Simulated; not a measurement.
# Optical spectrum of MnF2, level by level, part 2 of 2

Settings are changed, step by step, from a base run on MnF2.

unnamed code; DFT, PBE+U, plane-wave PAW, default files, scalar-relativistic, independent-particle optical response without local fields.

So far, electronic dielectric constant ε∞, mean over x, y and z (by symmetry where fewer were run): step 2 (spectrum) 2.48.

## 6. Hybrid HSE06

With a share of exact exchange the empty bands move up; the electron-hole attraction is still left out at this level.

This step: DFT, HSE06, plane-wave PAW, default files, scalar-relativistic, independent-particle optical response without local fields (unnamed code).

Input file input.yaml:

```yaml
crystal:
  lattice:
    - [4.8738, 0.0, 0.0]
    - [0.0, 4.8738, 0.0]
    - [0.0, 0.0, 3.3107]
  atoms:
    - { symbol: Mn, position: [0.5, 0.5, 0.5], spin: 4.0 }
    - { symbol: Mn, position: [0.0, 0.0, 0.0], spin: -4.0 }
    - { symbol: F, position: [0.8053, 0.1947, 0.5] }
    - { symbol: F, position: [0.6947, 0.6947, 0.0] }
    - { symbol: F, position: [0.1947, 0.8053, 0.5] }
    - { symbol: F, position: [0.3053, 0.3053, 0.0] }
magnetization:
  spin_polarized: true
kpoints:
  mp_grid: { grid: [4, 4, 5] }
scf:
  occupations: { method: gaussian, width: 0.02 }
  n_extra_bands: 20
hamiltonian:
  xc: hse06
  pseudopotentials: { kind: paw }
output:
  optics:
    e_range: [0, 15]
    de: 0.05
    sigma: 0.2
    nscf_kmesh: { grid: [6, 6, 8] }
    bands: scf
```

Run with:

```sh
$ dft run input.yaml --threads 4 --pin off --max-ram 8192MiB --backend cpu --events-out ev --progress --plain --runs-dir out
```

Numbers of over 12 decimals in the logs are rounded to 6 here.

The program printed:

```text
scf.n_extra_bands = 20 over 29 filled bands (N_el = 58.0): the run solves 49 bands
Engine: dft, aarch64-unknown-linux-gnu
Pseudopotentials: kind: paw
Pseudopotential: Mn, paw, valence charge 15, recommended cutoff 420 eV (normal), Mn.paw
Pseudopotential: F, paw, valence charge 7, recommended cutoff 420 eV (normal), F.paw
Functional definition: HSE06
  parameter a = 0.25
  parameter omega = 0.11/bohr
  exchange = pbe_x - a*pbe_x_sr(omega) + a*exact_x_sr(omega)
  correlation = pbe_c
Crystal: 6 atoms, lattice volume = 78.642 Å³
Basis set: ecut = 420 eV, 1519 PW (Γ)
Bands: 49, of which v1, the nominal top of the filled ones, is band 29 counted from 1 (28 counted from 0)
Symmetry: 8 space group operations
Space group: Cmmm (ITA 65), of the structure as read, at distance tolerance 4.3e-5 Å
Magnetic group: BNS 136.498 (UNI 1158), of the structure as read, at distance tolerance 4.3e-5 Å
k-points: 21 of 80
Non-local potential: Mn, projectors of the file, l = 0: 3, l = 1: 2, l = 2: 3, l = 3: 1
Non-local potential: F, projectors of the file, l = 0: 2, l = 1: 2, l = 2: 1
PAW form: soft (Blöchl's): semilocal exchange-correlation on the pseudo side does not see the compensation charge
PAW frozen core: Mn, regenerated for the run's functional, and the local potential with it (the file was generated under x = pbe(κ = 0.804, μ = 0.219515), c = pbe(β = 0.066725))
PAW frozen core: F, regenerated for the run's functional, and the local potential with it (the file was generated under x = pbe(κ = 0.804, μ = 0.219515), c = pbe(β = 0.066725))
PAW one-centre angular grid: Mn, 590 points (default); XC on 64 Gauss nodes
PAW one-centre angular grid: F, 110 points (default); XC on 64 Gauss nodes
Initial density: superposition of atomic densities (chi_scale 0.1, normalization cell, long waves kept (reshape's long-wave potential 0.01 eV rms))
Starting moments: Σ|m| = 8 μB on 2 of 6 sites
Starting magnetic order: altermagnet, d-wave, planar spin-momentum locking; spin-degenerate planes through Γ normal to [0 1 0], [1 0 0] of the run's lattice
Initial wavefunctions: pseudopotential atomic-orbital guess
Functional: x = pbe(κ = 0.804, μ = 0.219515), c = pbe(β = 0.066725), warm-up for x = pbe(κ = 0.804, μ = 0.219515) + 0.25 (exact − pbe) at short range (hse, ω = 0.207870 Å⁻¹), c = pbe(β = 0.066725); HSE06 as pw.x's `hse` composes it (authors' and Libxc's form: `xc: wpbeh`)
SCF iter   1: F=—  HF=-11071.972321 eV  |F-HF|=—  |Δ(HF+E_count)|=         —  Δρ=4.63e-1 (↑4.63e-1 ↓4.63e-1)  dr2=5.49e2  dr2_m=2.79e1  M=-0.000 μB ∫|m|=1.547 μB  β_m=0.30  ethr=1.00e-1  ⟨swp⟩=6.6  Hψ=7148  notcnv=0
preconditioner: auto → Kerker (q_TF=auto, 2.593 Å⁻¹)  [metal: Δε(μ)=0.005 eV  Ē_g=17.720 eV  σ=0.020 eV  W_gap=0.14  n_scr=22 (ndim 8)  ℏωp=27.1 eV  f_vac=0.063  D(μ)=14.32/eV (n_scr^D=250)]
[...]
SCF iter   3: F=—  HF=-11034.609781 eV  |F-HF|=—  |Δ(HF+E_count)|=   3.27e-7  Δρ=1.19e-5 (↑1.15e-5 ↓1.19e-5)  dr2=2.13e-7  dr2_m=2.36e-8  M=0.000 μB ∫|m|=9.750 μB  β_m=0.57  ethr=2.17e-9  ⟨swp⟩=4.2  Hψ=4261  notcnv=0  defer=3
SCF iter   4: F=—  HF=-11034.609781 eV  |F-HF|=—  |Δ(HF+E_count)|=   6.39e-8  Δρ=8.36e-6 (↑8.36e-6 ↓8.32e-6)  dr2=6.33e-8  dr2_m=2.22e-8  M=0.000 μB ∫|m|=9.750 μB  β_m=0.51  ethr=3.57e-10  ⟨swp⟩=4.3  Hψ=4790  notcnv=0  defer=4
SCF iter   5: F=—  HF=-11034.609781 eV  |F-HF|=—  |Δ(HF+E_count)|=   1.01e-8  Δρ=4.87e-6 (↑4.87e-6 ↓4.83e-6)  dr2=2.04e-8  dr2_m=7.65e-9  M=0.000 μB ∫|m|=9.750 μB  β_m=0.57  ethr=1.06e-10  ⟨swp⟩=3.1  Hψ=3707  notcnv=0  defer=24
iter 6 solved again at ethr=1.00e-12 eV; its pass at ethr=3.50e-11 eV (dr2=2.57e-10 eV) is discarded
SCF iter   6: F=-11034.609781 eV  HF=-11034.609781 eV  |F-HF|=9.82e-11  |Δ(HF+E_count)|=   4.60e-9  Δρ=6.40e-7 (↑6.19e-7 ↓6.40e-7)  dr2=2.56e-10  dr2_m=1.56e-10  M=0.000 μB ∫|m|=9.750 μB  ethr=1.51e-12 (applied; sched 1.00e-12)  ⟨swp⟩=3.3  Hψ=7579  notcnv=0
SCF 3 stopped early in 6 iterations: F = -11034.609781 eV  dr2 = 2.56e-10
  greatest PAW one-centre occupation: 1.007 electrons in one spin orbital (limit 2), on the Mn atom at site 1 (counted from 0), in its partial waves of l = 1
hybrid outer 2: dexx = +2.747e-6 eV, tail = 1.47e-7 eV, Δε = 7.51e-3 eV (about 2.66e-4 eV left of the loop's levels)
Exchange kernel: α = 0.2500, screened, ω = 0.2079 Å⁻¹, Wigner–Seitz truncation, v(0) = 1042.4118 eV·Å³, q-mesh 4×4×5, nearest image of the exchange supercell L = 16.55 Å, pair-density grid 25×25×18, without the augmentation charges, whose exchange is taken in its separable form by FFT convolution over the k-point mesh (sized by the pseudopotential files, 36×36×24 at the most), smooth part of the exact exchange by density-matrix convolution
Frozen-core exchange: fock
SCF iter   1: F=—  HF=-11034.609781 eV  |F-HF|=—  |Δ(HF+E_count)|=         —  Δρ=1.75e-6 (↑1.75e-6 ↓1.75e-6)  dr2=3.31e-9  dr2_m=9.09e-10  M=0.000 μB ∫|m|=9.750 μB  β_m=0.30  ethr=1.27e-9  ⟨swp⟩=6.8  Hψ=4496  notcnv=0
preconditioner: auto → none  [insulator: Δε(μ)=4.793 eV  Ē_g=21.473 eV  σ=0.020 eV  W_gap=1.00  n_scr=22 (ndim 8)  ℏωp=27.1 eV  f_vac=0.174  D(μ)=0.00/eV (n_scr^D=0)]
SCF iter   2: F=—  HF=-11034.609781 eV  |F-HF|=—  |Δ(HF+E_count)|=   3.68e-9  Δρ=1.59e-6 (↑1.59e-6 ↓1.58e-6)  dr2=1.85e-9  dr2_m=9.43e-10  M=0.000 μB ∫|m|=9.750 μB  β_m=0.55  ethr=5.32e-12  ⟨swp⟩=4.3  Hψ=5016  notcnv=0  defer=9
SCF iter   3: F=—  HF=-11034.609781 eV  |F-HF|=—  |Δ(HF+E_count)|=  5.28e-11  Δρ=5.40e-7 (↑5.40e-7 ↓5.40e-7)  dr2=2.14e-10  dr2_m=4.01e-11  M=0.000 μB ∫|m|=9.750 μB  β_m=0.56  ethr=3.17e-12  ⟨swp⟩=3.4  Hψ=4151  notcnv=0  defer=14
SCF iter   4: F=—  HF=-11034.609781 eV  |F-HF|=—  |Δ(HF+E_count)|=  9.28e-11  Δρ=2.28e-7 (↑2.28e-7 ↓2.27e-7)  dr2=1.90e-11  dr2_m=1.67e-11  M=0.000 μB ∫|m|=9.750 μB  β_m=0.67  ethr=1.40e-12 (applied; sched 1.00e-12)  ⟨swp⟩=2.0  Hψ=3279  notcnv=0
SCF iter   5: F=-11034.609781 eV  HF=-11034.609781 eV  |F-HF|=9.09e-12  |Δ(HF+E_count)|=  1.09e-11  Δρ=9.16e-8 (↑9.16e-8 ↓9.13e-8)  dr2=9.19e-12  dr2_m=2.67e-12  M=0.000 μB ∫|m|=9.750 μB  ethr=1.38e-12 (applied; sched 1.00e-12)  ⟨swp⟩=2.0  Hψ=3276  notcnv=0
SCF 4 converged in 5 iterations: F = -11034.609781 eV  dr2 = 9.19e-12
hybrid outer 3: dexx = +2.846e-9 eV, tail = 9.10e-11 eV, Δε = 1.77e-4 eV (about 7.26e-6 eV left of the loop's levels)
NSCF: frozen V_eff on 65 k-points
```

It took 31 min on 4 threads of Arm Neoverse V1, shared host; peak memory 1.7 GiB.

The column dr2 measures how far the density is from self-consistency, as an energy; F and HF (Harris–Foulkes) agree once it is small.

The run was cut off at the time limit after its SCF cycle had converged; no result of it is taken.

## 7. No Hubbard U

A Hubbard U on the d or f shell pushes filled and empty states of that shell apart.

This step: DFT, PBE, plane-wave PAW, default files, scalar-relativistic, independent-particle optical response without local fields (unnamed code).

input.yaml, the sections that differ from step 6:

```yaml
kpoints:
  mp_grid: { grid: [5, 5, 7] }
scf:
  occupations: { method: gaussian, width: 0.02 }
hamiltonian:
  xc: pbe
  pseudopotentials: { kind: paw }
output:
  optics:
    e_range: [0, 20]
    de: 0.05
    sigma: 0.1
    nscf_kmesh: { grid: [6, 6, 8] }
    bands: { spectra_wanted_up_to: 20 }
# crystal, magnetization: as in step 6
```

The program printed:

```text
[...]
Crystal: 6 atoms, lattice volume = 78.642 Å³
Basis set: ecut = 420 eV, 1519 PW (Γ)
Bands: 40, of which v1, the nominal top of the filled ones, is band 29 counted from 1 (28 counted from 0)
[...]
k-points: 36 of 175
[...]
SCF 1 converged in 16 iterations: F = -11034.072206 eV  dr2 = 1.02e-12
[...]
SCF converged after 16 iterations
Magnetization: 0.0000 μB (29.0000 up, 29.0000 down)
[...]
Free energy (F): -11034.072206 eV
[...]
Fermi energy:    7.830672 eV
[...]
(head of the table of spectra)
# eps_inf(xx yy zz) = 2.928586 2.928586 2.905378
# eps_inf_bands = all
# eps_inf_summed_bands(xx yy zz) = 2.806442 2.806442 2.785062
# eps_inf_completed(xx yy zz) = 2.928586 2.928586 2.905378
# k_sum = mesh_cells
# eps2_relative_error = 0.0013
# eps_inf_relative_error = 0.0042
# f_sum_n_eff(xx yy zz) = 23.662198 23.662198 23.976242 of n_electrons = 58.000000
# f_sum_n_eff_momentum_only(xx yy zz) = 16.278847 16.278847 16.617925
# n_bands = 69
# n_bands_set_by = photon_energy
# valid_up_to_ev = 31.400546
# loss_band_truncation_warned_of = loss_summed_bands_zz
# evaluated_top_ev = 115.750000
# all_electron_strengths = true
# band_completion = completed
# lanczos_steps = 7
# wanted_up_to_ev = 20.000000
# change_inside_cells = 0.0006 (estimated)
```

The job ended after 80 s (4 threads; peak memory 2.5 GiB; 5.2 min of CPU time).

Read-outs, printed or worked out from the files:

| Quantity | Value |
| --- | --- |
| absolute magnetization | 9.588 μB |
| site moments | 4.147, -4.147, -0.03109, 0.03109, -0.03109, 0.03109 μB |
| electronic dielectric constant ε∞, mean over x, y and z (by symmetry where fewer were run) | 2.921 |
| absorption onset, first axis (α over 10⁴ cm⁻¹, or the direct gap if that lies higher) | 2.614 eV |
| main peak of Im epsilon, first axis | 9.306 eV |
| photocurrent from vertical transitions in a film 500 nm thick on a perfect mirror (two passes), AM1.5G, no front reflection, all carriers collected | 5.239 mA/cm² |
| least direct gap on the mesh | 2.228 eV |
| bands summed | 69 |
| spectra valid up to | 31.40 eV |
| program's estimate of the k-sum error in Im epsilon | 0.13 % |
| electrons in the f-sum | 23.66 |

The Im ε, E ∥ x or y has structure finer than the step of the table below, so its rows give means over 1 eV, whole bins alone (the curve runs from 0 to 20 eV). Peaks (eV: height): base run 6.9: 1.54, 7.5: 1.60, 8.8: 2.30, 10.6: 1.94, 16.0: 1.47; no Hubbard U 3.0: 2.43, 4.3: 2.14, 5.5: 0.786, 7.2: 2.17, 9.3: 2.63, 13.5: 1.34, 17.9: 1.35.

The runs together, line E ∥ x or y. Im ε, E ∥ x or y against photon energy; means over each step:

| photon energy (eV) | base run | no Hubbard U |
| --- | --- | --- |
| 1 | 0 | 0 |
| 2 | 0 | 0.00142 |
| 3 | 0 | 1.04 |
| 4 | 0.0178 | 1.49 |
| 5 | 0.103 | 0.513 |
| 6 | 0.515 | 0.258 |
| 7 | 1.31 | 1.17 |
| 8 | 1.15 | 1.82 |
| 9 | 1.74 | 2.36 |
| 10 | 1.72 | 1.41 |
| 11 | 1.64 | 1.22 |
| 12 | 1.22 | 1.08 |
| 13 | 1.30 | 1.30 |
| 14 | 1.19 | 1.25 |
| 15 | 1.30 | 1.08 |
| 16 | 1.40 | 1.05 |
| 17 | 1.29 | 1.15 |
| 18 | 1.33 | 1.27 |
| 19 | 1.21 | 1.15 |

ε∞ goes from 2.48 to 2.92, the least direct gap goes from 3.66 to 2.23 eV, the onset goes from 4.55 to 2.61 eV and the main peak goes from 8.74 to 9.31 eV, at about the same cost.

## 8. Cost and result

Missteps, static runs and runs along another axis are left out of this table.

Times are for 4 threads of Arm Neoverse V1, shared host. Results by setting:

| no. | run | electronic dielectric constant ε∞, mean over x, y and z (by symmetry where fewer were run) | absorption onset, first axis (α over 10⁴ cm⁻¹, or the direct gap if that lies higher) (eV) | least direct gap on the mesh (eV) | main peak of Im epsilon, first axis (eV) | time | memory (GiB) |
| --- | --- | --- | --- | --- | --- | --- | --- |
| 1 | spectrum | 2.478 | 4.550 | 3.658 | 8.735 | 96 s | 2.7 |
| 2 | functional r2SCAN | 2.273 | 5.367 | 4.408 | 12.06 | 2.5 min | 3.2 |
| 3 | functional LDA | 2.581 | 4.175 | 3.299 | 8.423 | 1.7 min | 2.7 |
| 4 | functional PBEsol | 2.523 | 4.366 | 3.489 | 8.706 | 1.7 min | 2.7 |
| 5 | no Hubbard U | 2.921 | 2.614 | 2.228 | 9.306 | 80 s | 2.5 |

## 9. Results

| Property | Result |
| --- | --- |
| electronic dielectric constant ε∞, mean over x, y and z (by symmetry where fewer were run) (independent particles) | 2.48 |
| absorption onset, first axis (α over 10⁴ cm⁻¹, or the direct gap if that lies higher) | 4.55 eV |
| main peak of Im epsilon, first axis | 8.74 eV |

In words: ε∞ moves most in “no Hubbard U” (+18 %), “functional r2SCAN” (-8 %) and “functional LDA” (+4 %). The absorption coefficient passes 10⁴ cm⁻¹ only at 4.55 eV, 0.89 eV above the least direct gap: the lowest transitions are weak or forbidden for this polarisation, or few states take part. Across the runs of step 8 the electronic dielectric constant ε∞, mean over x, y and z (by symmetry where fewer were run) runs from 2.27 (functional r2SCAN) to 2.92 (no Hubbard U), while the wall time spans a factor of 1.9. Excitons and phonon-assisted transitions are missing, and so are local fields. In the base run ε includes the program's bounded estimate of what the bands above those summed add. The magnetic state comes from one start and need not be the lowest. Besides steps told in other documents, this task had 1 step that ran out of time; those not told in a step above aren't shown.

[Logs are printed without paths, hosts, clocks, repeated set-up lines and the standing remarks that a program may print on its own settings, such as how far it seeks lower states.]

[Hosts, paths, dates, database ids (printed as entryN), source tags and the programs' standing remarks are cut or masked in the printed files.]
